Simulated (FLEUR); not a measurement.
# Collinear magnetic orders of BaMnO3 with FLEUR

Wanted: the moments of BaMnO3 and the energy of each order that was tried.

Main program and level: FLEUR MaX-R8.1; PBE with U = 4 eV on Mn d; all-electron FLAPW, Dirac cores, scalar-relativistic bands.

## (1) Starting point

It takes space group P6_3/mmc (No. 194, hexagonal). The conventional cell has a = 5.699 Å, b = 5.699 Å, c = 4.815 Å, α = 90.00°, β = 90.00°, γ = 120.00°. Nearest to Ba lie 12 O at 2.85 to 3.01 Å. Nearest to Mn lie 6 O at 1.90 Å. Nearest to O lie 2 Mn at 1.90 Å and 4 Ba at 2.85 to 3.01 Å. Farther neighbours and most contacts between anions are not listed.

As a file:

```xyz
10
Lattice="5.6991 0.0000 0.0000 -2.8495 4.9356 0.0000 0.0000 0.0000 4.8148" Properties=species:S:1:pos:R:3 pbc="T T T"
Ba    0.0000    3.2904    3.6111
Ba    2.8496    1.6452    1.2037
Mn    0.0000    0.0000    0.0000
Mn    0.0000    0.0000    2.4074
O     0.0000    1.4757    1.2037
O     4.4211    0.7379    3.6111
O     1.5715    4.1977    1.2037
O     2.8496    3.4598    3.6111
O    -1.5715    4.1977    1.2037
O     1.2780    0.7379    3.6111
```

## (2) Order 1, typed as ferro ++

The parallel start is the test of whether parallel moments hold. A Hubbard U acts on the open shell, since semilocal functionals spread its electrons too much.

inpgen writes inp.xml from crystal.txt; cutoffs, mixing, functional, smearing and local orbitals are then set in the file. The k list default-1 (kpts.xml, not shown) is a Γ-centred 6×6×6 mesh; where the ranks do not divide the number of points, some are split in two of half the weight.

inp.xml reads:

```
<?xml version="1.0" encoding="UTF-8" standalone="no"?>
<fleurInput fleurInputVersion="0.39">
   <comment>
      BaMnO3
   </comment>
   <calculationSetup>
      <cutoffs Kmax="4.4" Gmax="13.2" GmaxXC="13.2" numbands="0"/>
      <scfLoop itmax="120" minDistance="0.0001" maxIterBroyd="15" imix="Anderson" alpha="0.05" precondParam="0.0" spinf="2.0" sdNocoIR="T"/>
      <coreElectrons ctail="T" frcor="F" kcrel="0" coretail_lmax="0"/>
      <xcFunctional name="pbe" relativisticCorrections="F"/>
      <magnetism jspins="2"/>
      <soc l_soc="F" theta="0.0" phi="0.0" spav="F"/>
      <expertModes spex="0" secvar="F"/>
      <geometryOptimization l_f="F" forcealpha="1.0" forcemix="BFGS" epsdisp="0.00001" epsforce="0.00001"/>
      <ldaU l_linMix="F" mixParam="0.05" spinf="1.0"/>
   </calculationSetup>
   <cell>
      <bzIntegration valenceElectrons="86.0" mode="hist" fermiSmearingEnergy="0.00183747">
         <kPointListSelection listName="default-1"/>
         <xi:include xmlns:xi="http://www.w3.org/2001/XInclude" href="kpts.xml"> </xi:include>
      </bzIntegration>
      <xi:include xmlns:xi="http://www.w3.org/2001/XInclude" href="sym.xml"> </xi:include>
      <bulkLattice scale="1.0">
         <bravaisMatrix>
            <row-1>   10.7697381567078594     0.0000000000000000     0.0000000000000000</row-1>
            <row-2>   -5.3848690783539297     9.3268668358006810     0.0000000000000000</row-2>
            <row-3>    0.0000000000000000     0.0000000000000000     9.0986533447240792</row-3>
         </bravaisMatrix>
      </bulkLattice>
   </cell>
   <atomSpecies>
      <species name="Barium (Ba)" element="Ba" atomicNumber="56">
         <mtSphere radius="2.8" gridPoints="925" logIncrement="0.014"/>
         <atomicCutoffs lmax="10" lnonsphr="8"/>
         <electronConfig flipSpins="F">
            <coreConfig>(1s1/2) (2s1/2) (2p1/2) (2p3/2) (3s1/2) (3p1/2) (3p3/2) (4s1/2) (3d3/2) (3d5/2) (4p1/2) (4p3/2) (4d3/2) (4d5/2)</coreConfig>
            <valenceConfig>(5s1/2) (5p1/2) (5p3/2) (6s1/2)</valenceConfig>
         </electronConfig>
         <energyParameters s="6" p="6" d="5" f="4"/>
         <lo type="SCLO" l="0" n="5" eDeriv="0"/>
         <lo type="SCLO" l="1" n="5" eDeriv="0"/>
      </species>
      <species name="Manganese 4.501" element="Mn" atomicNumber="25">
         <mtSphere radius="2.24" gridPoints="741" logIncrement="0.016"/>
         <atomicCutoffs lmax="8" lnonsphr="6"/>
         <electronConfig flipSpins="F">
            <coreConfig>(1s1/2) (2s1/2) (2p1/2) (2p3/2)</coreConfig>
            <valenceConfig>(3s1/2) (3p1/2) (3p3/2) (4s1/2) (3d3/2) (3d5/2)</valenceConfig>
            <stateOccupation state="(3d3/2)" spinUp="1.7505" spinDown="0.2495"/>
            <stateOccupation state="(3d5/2)" spinUp="3.0" spinDown="0.0"/>
         </electronConfig>
         <energyParameters s="4" p="4" d="3" f="4"/>
         <ldaU l="2" U="4.0" J="0.0" l_amf="F"/>
         <lo type="SCLO" l="0" n="3" eDeriv="0"/>
         <lo type="SCLO" l="1" n="3" eDeriv="0"/>
      </species>
      <species name="Oxygen (O)" element="O" atomicNumber="8">
         <mtSphere radius="1.27" gridPoints="421" logIncrement="0.025"/>
         <atomicCutoffs lmax="6" lnonsphr="4"/>
         <electronConfig flipSpins="F">
            <coreConfig>(1s1/2)</coreConfig>
            <valenceConfig>(2s1/2) (2p1/2) (2p3/2)</valenceConfig>
            <stateOccupation state="(2p1/2)" spinUp="0.666667" spinDown="0.666667"/>
            <stateOccupation state="(2p3/2)" spinUp="1.333333" spinDown="1.333333"/>
         </electronConfig>
         <energyParameters s="2" p="2" d="3" f="4"/>
      </species>
   </atomSpecies>
   <atomGroups>
      <atomGroup species="Barium (Ba)">
         <relPos label="                   1">1.000/3.000 -1.000/3.000 -1.000/4.000</relPos>
         <relPos label="                   2">-1.000/3.000 1.000/3.000 1.000/4.000</relPos>
         <force calculate="T" relaxXYZ="TTT"/>
      </atomGroup>
      <atomGroup species="Manganese 4.501">
         <relPos label="                   3">.0000000000 .0000000000 .0000000000</relPos>
         <relPos label="                   4">.0000000000 .0000000000 1.000/2.000</relPos>
         <force calculate="T" relaxXYZ="TTT"/>
      </atomGroup>
      <atomGroup species="Oxygen (O)">
         <relPos label="                   5">.1495000000 .2990000000 1.000/4.000</relPos>
         <relPos label="                   6">-.1495000000 .1495000000 -1.000/4.000</relPos>
         <relPos label="                   7">-.2990000000 -.1495000000 1.000/4.000</relPos>
         <relPos label="                   8">-.1495000000 -.2990000000 -1.000/4.000</relPos>
         <relPos label="                   9">.1495000000 -.1495000000 1.000/4.000</relPos>
         <relPos label="                  10">.2990000000 .1495000000 -1.000/4.000</relPos>
         <force calculate="T" relaxXYZ="TTT"/>
      </atomGroup>
   </atomGroups>
   <output dos="F" band="F" slice="F">
      <bandDOS minEnergy="-.5*Htr" maxEnergy="0.5*Htr" sigma="0.015" storeEVData="T"/>
      <plotting iplot="0" polar="F">
         <plot TwoD="T" vec1="  1.0  0.0  0.0" vec2="  0.0  1.0  0.0" vec3="  0.0  0.0  1.0" zero="  0.0  0.0  0.0" file="plot"/>
      </plotting>
      <moessbauerParams electricFieldGradient="F" isomerShift="F" coreHyperfine="F" valenceHyperfine="F"/>
   </output>
</fleurInput>
```

crystal.txt reads:

```
BaMnO3
&input film=F cartesian=F /
5.69910000000  0.00000000000  0.00000000000
-2.84955000000  4.93556537870  0.00000000000
0.00000000000  0.00000000000  4.81480000000
1.8897261246
1.0 1.0 1.0

10
56 0.33333333333  0.66666666667  0.75000000000
56 0.66666666667  0.33333333333  0.25000000000
25 0.00000000000  0.00000000000  0.00000000000 : 4.501
25 0.00000000000  0.00000000000  0.50000000000 : 4.501
8 0.14950000000  0.29900000000  0.25000000000
8 0.85050000000  0.14950000000  0.75000000000
8 0.70100000000  0.85050000000  0.25000000000
8 0.85050000000  0.70100000000  0.75000000000
8 0.14950000000  0.85050000000  0.25000000000
8 0.29900000000  0.14950000000  0.75000000000

&kpt div1=6 div2=6 div3=6 gamma=T /
```

Started as:

```console
OMP_NUM_THREADS=1 inpgen -f crystal.txt > inpgen.log  # inp.xml is then edited as shown
OMP_NUM_THREADS=1 mpirun -n 4 fleur_MPI > fleur.log
```

What it wrote:

```text
Welcome to FLEUR        (www.flapw.de)
      MaX-Release 8.1          (www.max-centre.eu)

 ========== k-point set info ==========
 Selected k-point list: default-1
 k-point list type: mesh
 6 x 6 x 6
 Number of k points: 28

 ------------Calculation Setup---------------------------
 Number of MPI-tasks      :            4
 Number of PE/node        :            4
 Number of OMP-threads    :            1
 k-points in parallel     :            4
 pe's per k-point         :            1
 No of k-point loops      :            7
 Eigenvalue solver        :       lapack
 Number of basis functions:         1392
 Approximate size of matrices (H+S) per k-point:         0.029 GB
 --------------------------------------------------------
 no density matrix found ... skipping LDA+U
 Reset of history
 Iteration:     1   Distance:      28.36776573 me/bohr^3
 Iteration:     2   Distance:      24.93046904 me/bohr^3
 Iteration:     3   Distance:      20.26453639 me/bohr^3
 Iteration:     4   Distance:      11.82097610 me/bohr^3
 Iteration:     5   Distance:      12.36508914 me/bohr^3
 Iteration:     6   Distance:       6.02124086 me/bohr^3
 Iteration:     7   Distance:       3.95653044 me/bohr^3
 Iteration:     8   Distance:       2.80162989 me/bohr^3
 Iteration:     9   Distance:       1.57281663 me/bohr^3
 Iteration:    10   Distance:       0.73936272 me/bohr^3
 Iteration:    11   Distance:       0.75604524 me/bohr^3
 Iteration:    12   Distance:       0.48423314 me/bohr^3
 Iteration:    13   Distance:       0.31922140 me/bohr^3
 Iteration:    14   Distance:       0.05898773 me/bohr^3
 Iteration:    15   Distance:       0.03952293 me/bohr^3
 Iteration:    16   Distance:       0.01036455 me/bohr^3
 Iteration:    17   Distance:       0.00943742 me/bohr^3
 Iteration:    18   Distance:       0.00492758 me/bohr^3
 Iteration:    19   Distance:       0.00324683 me/bohr^3
 Iteration:    20   Distance:       0.00183753 me/bohr^3
 Iteration:    21   Distance:       0.00069376 me/bohr^3
 Iteration:    22   Distance:       0.00067602 me/bohr^3
 Iteration:    23   Distance:       0.00027516 me/bohr^3
 Iteration:    24   Distance:       0.00006931 me/bohr^3

 ********************************************************************
 Run finished successfully
 Stop message:
   all done
 ********************************************************************

--- out.xml (last complete iteration) ---
<iteration numberForCurrentRun="   24" overallNumber="   24">
         [... left out ...]
         <bandgap value="1.6842570166" units="eV"/>
         <sumValenceSingleParticleEnergies value="-14.5391525157" units="Htr"/>
         <FermiEnergy value="0.4454887041" units="Htr"/>
         <valenceDensity>
            <mtCharges spin="1">
               <mtCharge atomType="1" total="3.8435328" s="0.9855191" p="2.7320463" d="0.0964548" f="0.0249256"/>
               <mtCharge atomType="2" total="8.3944725" s="1.1732391" p="3.2549398" d="3.8673754" f="0.0737588"/>
               <mtCharge atomType="3" total="1.9785961" s="0.6286607" p="1.3473373" d="0.0022822" f="0.0002674"/>
            </mtCharges>
            <mtCharges spin="2">
               <mtCharge atomType="1" total="3.8395053" s="0.9847582" p="2.7323816" d="0.0937127" f="0.0242759"/>
               <mtCharge atomType="2" total="5.4217712" s="1.1541251" p="3.2332291" d="0.9375384" f="0.0707802"/>
               <mtCharge atomType="3" total="1.9902309" s="0.6276096" p="1.3607965" d="0.0016675" f="0.0001333"/>
            </mtCharges>
            <spinDependentCharge spin="1" total="46.0000000" interstitial="9.6524128" mtSpheres="36.3475872"/>
            <spinDependentCharge spin="2" total="40.0000000" interstitial="9.5360617" mtSpheres="30.4639383"/>
            <totalCharge value="86.0000000000"/>
         </valenceDensity>
         [... left out ...]
         <allElectronCharges>
            <spinDependentCharge spin="1" total="108.0000000" interstitial="9.6529278" mtSpheres="98.3470722"/>
            <spinDependentCharge spin="2" total="102.0000000" interstitial="9.5365765" mtSpheres="92.4634234"/>
            <totalCharge value="209.9999999639"/>
         </allElectronCharges>
         <magneticMomentsInMTSpheres units="muBohr">
            <globalMagMoment atomType="1" vec="0.00000   0.00000   0.00403"/>
            <localMagMoment atomType="1" vec="0.00000   0.00000   0.00403"/>
            <globalMagMoment atomType="2" vec="0.00000   0.00000   2.97270"/>
            <localMagMoment atomType="2" vec="0.00000   0.00000   2.97270"/>
            <globalMagMoment atomType="3" vec="0.00000   0.00000  -0.01163"/>
            <localMagMoment atomType="3" vec="0.00000   0.00000  -0.01163"/>
         </magneticMomentsInMTSpheres>
         <moessbauerParams unitsHFF="kG" unitsIS="e/bohr^3" unitsEFG="Htr/bohr^2">
         </moessbauerParams>
         <totalEnergy value="   -19047.6400283203" units="Htr">
            <sumOfEigenvalues value="   -11537.4243439627">
               <coreElectrons value="-11522.8851914471"/>
               <valenceElectrons value="-14.5391525157"/>
            </sumOfEigenvalues>
            <densityCoulombPotentialIntegral value="-30992.2518581027"/>
            <densityEffectivePotentialIntegral value="-31712.2504183646"/>
            <chargeDenXCDenIntegral value="-552.7972021045"/>
            <FockExchangeEnergyValence value="0.0000000000"/>
            <FockExchangeEnergyCore value="0.0000000000"/>
            <atomTypeDependentContributions atomType="1">
               <electronNucleiInteractionDifferentMTs value="19765.8443705129"/>
               <MadelungTerm value="-71.6154931061"/>
            </atomTypeDependentContributions>
            <atomTypeDependentContributions atomType="2">
               <electronNucleiInteractionDifferentMTs value="2761.2824027454"/>
               <MadelungTerm value="-22.8758120799"/>
            </atomTypeDependentContributions>
            <atomTypeDependentContributions atomType="3">
               <electronNucleiInteractionDifferentMTs value="507.9974269633"/>
               <MadelungTerm value="-44.4381590684"/>
            </atomTypeDependentContributions>
            <dftUCorrection value="-0.5106929096"/>
            <tkbTimesEntropy value="0.0000000000"/>
            <freeEnergy value="-19047.6400283203"/>
            <extrapolationTo0K value="-19047.6400283203"/>
         </totalEnergy>
         <ldaUDensityMatrix>
            <densityMatrixFor spin="1" atomType="2" uIndex="1" l="2" U="4.00000000" J="0.00000000">
               (+0.81673,+0.00000) (+0.00000,+0.00000) (+0.00000,+0.00000) (+0.00000,-0.20652) (+0.00000,+0.00000)
               (+0.00000,+0.00000) (+0.63669,+0.00000) (+0.00000,+0.00000) (+0.00000,+0.00000) (+0.00000,+0.20652)
               (+0.00000,+0.00000) (+0.00000,+0.00000) (+0.96054,+0.00000) (+0.00000,+0.00000) (+0.00000,+0.00000)
               (+0.00000,+0.20652) (+0.00000,+0.00000) (+0.00000,+0.00000) (+0.63669,+0.00000) (+0.00000,+0.00000)
               (+0.00000,+0.00000) (+0.00000,-0.20652) (+0.00000,+0.00000) (+0.00000,+0.00000) (+0.81673,+0.00000)
            </densityMatrixFor>
            <densityMatrixFor spin="2" atomType="2" uIndex="1" l="2" U="4.00000000" J="0.00000000">
               (+0.15776,+0.00000) (+0.00000,+0.00000) (+0.00000,+0.00000) (+0.00000,+0.10599) (+0.00000,+0.00000)
               (+0.00000,+0.00000) (+0.25280,+0.00000) (+0.00000,+0.00000) (+0.00000,+0.00000) (+0.00000,-0.10599)
               (+0.00000,+0.00000) (+0.00000,+0.00000) (+0.11640,+0.00000) (+0.00000,+0.00000) (+0.00000,+0.00000)
               (+0.00000,-0.10599) (+0.00000,+0.00000) (+0.00000,+0.00000) (+0.25280,+0.00000) (+0.00000,+0.00000)
               (+0.00000,+0.00000) (+0.00000,+0.10599) (+0.00000,+0.00000) (+0.00000,+0.00000) (+0.15776,+0.00000)
            </densityMatrixFor>
         </ldaUDensityMatrix>
         <ldaUDensityMatrixConvergence>
            <distance spin="1" distance="0.000002"/>
            <distance spin="2" distance="0.000001"/>
         </ldaUDensityMatrixConvergence>
         <densityConvergence units="me/bohr^3">
            <chargeDensity spin="1" distance="0.0000448002"/>
            <chargeDensity spin="2" distance="0.0000419670"/>
            <overallChargeDensity distance="0.0000693135"/>
            <spinDensity distance="0.0000522705"/>
         </densityConvergence>
      </iteration>
```

Elapsed: 4.5 min, on 4 MPI ranks of Intel Xeon Platinum 8488C (Sapphire Rapids), shared host; peak memory 0.65 GiB.

Spin moment in the muffin-tin sphere by atom:

```tsv
atom	spin moment in the muffin-tin sphere (μB)
Ba1	0.00
Ba2	0.00
Mn3	2.97
Mn4	2.97
O5	-0.01
O6	-0.01
O7	-0.01
O8	-0.01
O9	-0.01
O10	-0.01
```

This step gave:

* free energy: -518312.6899 eV
* program's band gap on this mesh (in a metal only a level spacing): 1.684 eV
* magnetization: 6 μB
* final state: ferromagnetic

After 24 cycles the largest moment stands at 2.97 μB.

(Part 1 of 2 ends here.)

[Logs and program files are shortened in this print: banners, set-up blocks, solver, clock and traceback lines can be left out without a mark of their own.]

[Logs are printed without paths, hosts, clocks, repeated set-up lines and the standing remarks that a program may print on its own settings, such as how far it seeks lower states.]

[Hosts, paths, dates, database ids (printed as entryN), source tags and the programs' standing remarks are cut or masked in the printed files.]

[Where a cell is said to come from a database of computed structures, the database is the Materials Project.]
